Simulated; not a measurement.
Wanted: a high index at 1550 nm with the onset over 1.2 eV, as computed with an electronic-structure code, r2SCAN, independent particles, without spin-orbit coupling.

Problem. Which candidate fits best?
A. BP (F-43m)
B. CdS (F-43m)
C. GaAs (F-43m)
D. Li2SiPbS4 (I-42m)
E. SiC (F-43m)

Solution. A. BP: onset 3.60 eV, n(1550 nm) = 2.99, ε∞ 8.81; GaAs: onset 1.13 eV, n(1550 nm) = 3.50, ε∞ 11.57; CdS: onset 1.62 eV, n(1550 nm) = 2.41, ε∞ 5.67; SiC: onset 5.05 eV, n(1550 nm) = 2.57, ε∞ 6.54; Li2SiPbS4: onset 2.82 eV, n(1550 nm) = 2.62, ε∞ 6.69/6.77. Onset means α over 10⁴ cm⁻¹ along the first axis, or the direct gap if that lies higher, at a semilocal gap, which is as a rule too small; an indirect gap lets a real crystal absorb weakly lower down.

Wall times in the study that this comes from, which may hold more runs than are used here, on shared hosts:

| run | level | formula | atoms | k-mesh | cutoff | dense mesh | hardware | wall time |
| --- | --- | --- | --- | --- | --- | --- | --- | --- |
| SCF and bands | PBE | GaAs | 2 | 7×7×7 | 420 eV | – | 4 threads of Intel Xeon Platinum 8488C (Sapphire Rapids) | 2.3 s |
| SCF and optical response | r2SCAN | GaAs | 2 | 7×7×7 | 500 eV | 8×8×8 | 4 threads of Intel Xeon Platinum 8488C (Sapphire Rapids) | 7.8 s |
| SCF and bands | PBE | CdS | 2 | 7×7×7 | 420 eV | – | 4 threads of Intel Xeon 6975P-C (Granite Rapids) | 0.63 s |
| SCF and optical response | r2SCAN | CdS | 2 | 7×7×7 | 500 eV | 8×8×8 | 4 threads of Intel Xeon 6975P-C (Granite Rapids) | 5.8 s |
| SCF and bands | PBE | SiC | 2 | 9×9×9 | 420 eV | – | 4 threads of Arm Neoverse V2 | 1 s |
| SCF and optical response | r2SCAN | SiC | 2 | 9×9×9 | 500 eV | 12×12×12 | 4 threads of Arm Neoverse V2 | 4.3 s |
| SCF and bands | PBE | BP | 2 | 8×8×8 | 420 eV | – | 2 threads of Arm Neoverse V1 | 1.6 s |
| SCF and optical response | r2SCAN | BP | 2 | 8×8×8 | 500 eV | 11×11×11 | 2 threads of Arm Neoverse V1 | 11 s |
| SCF and bands | PBE | Li2SiPbS4 | 8 | 5×5×5 | 420 eV | – | 4 threads of Arm Neoverse V2 | 6.6 s |
| SCF and optical response | r2SCAN | Li2SiPbS4 | 8 | 5×5×5 | 500 eV | 6×6×6 | 4 threads of Arm Neoverse V2 | 92 s |
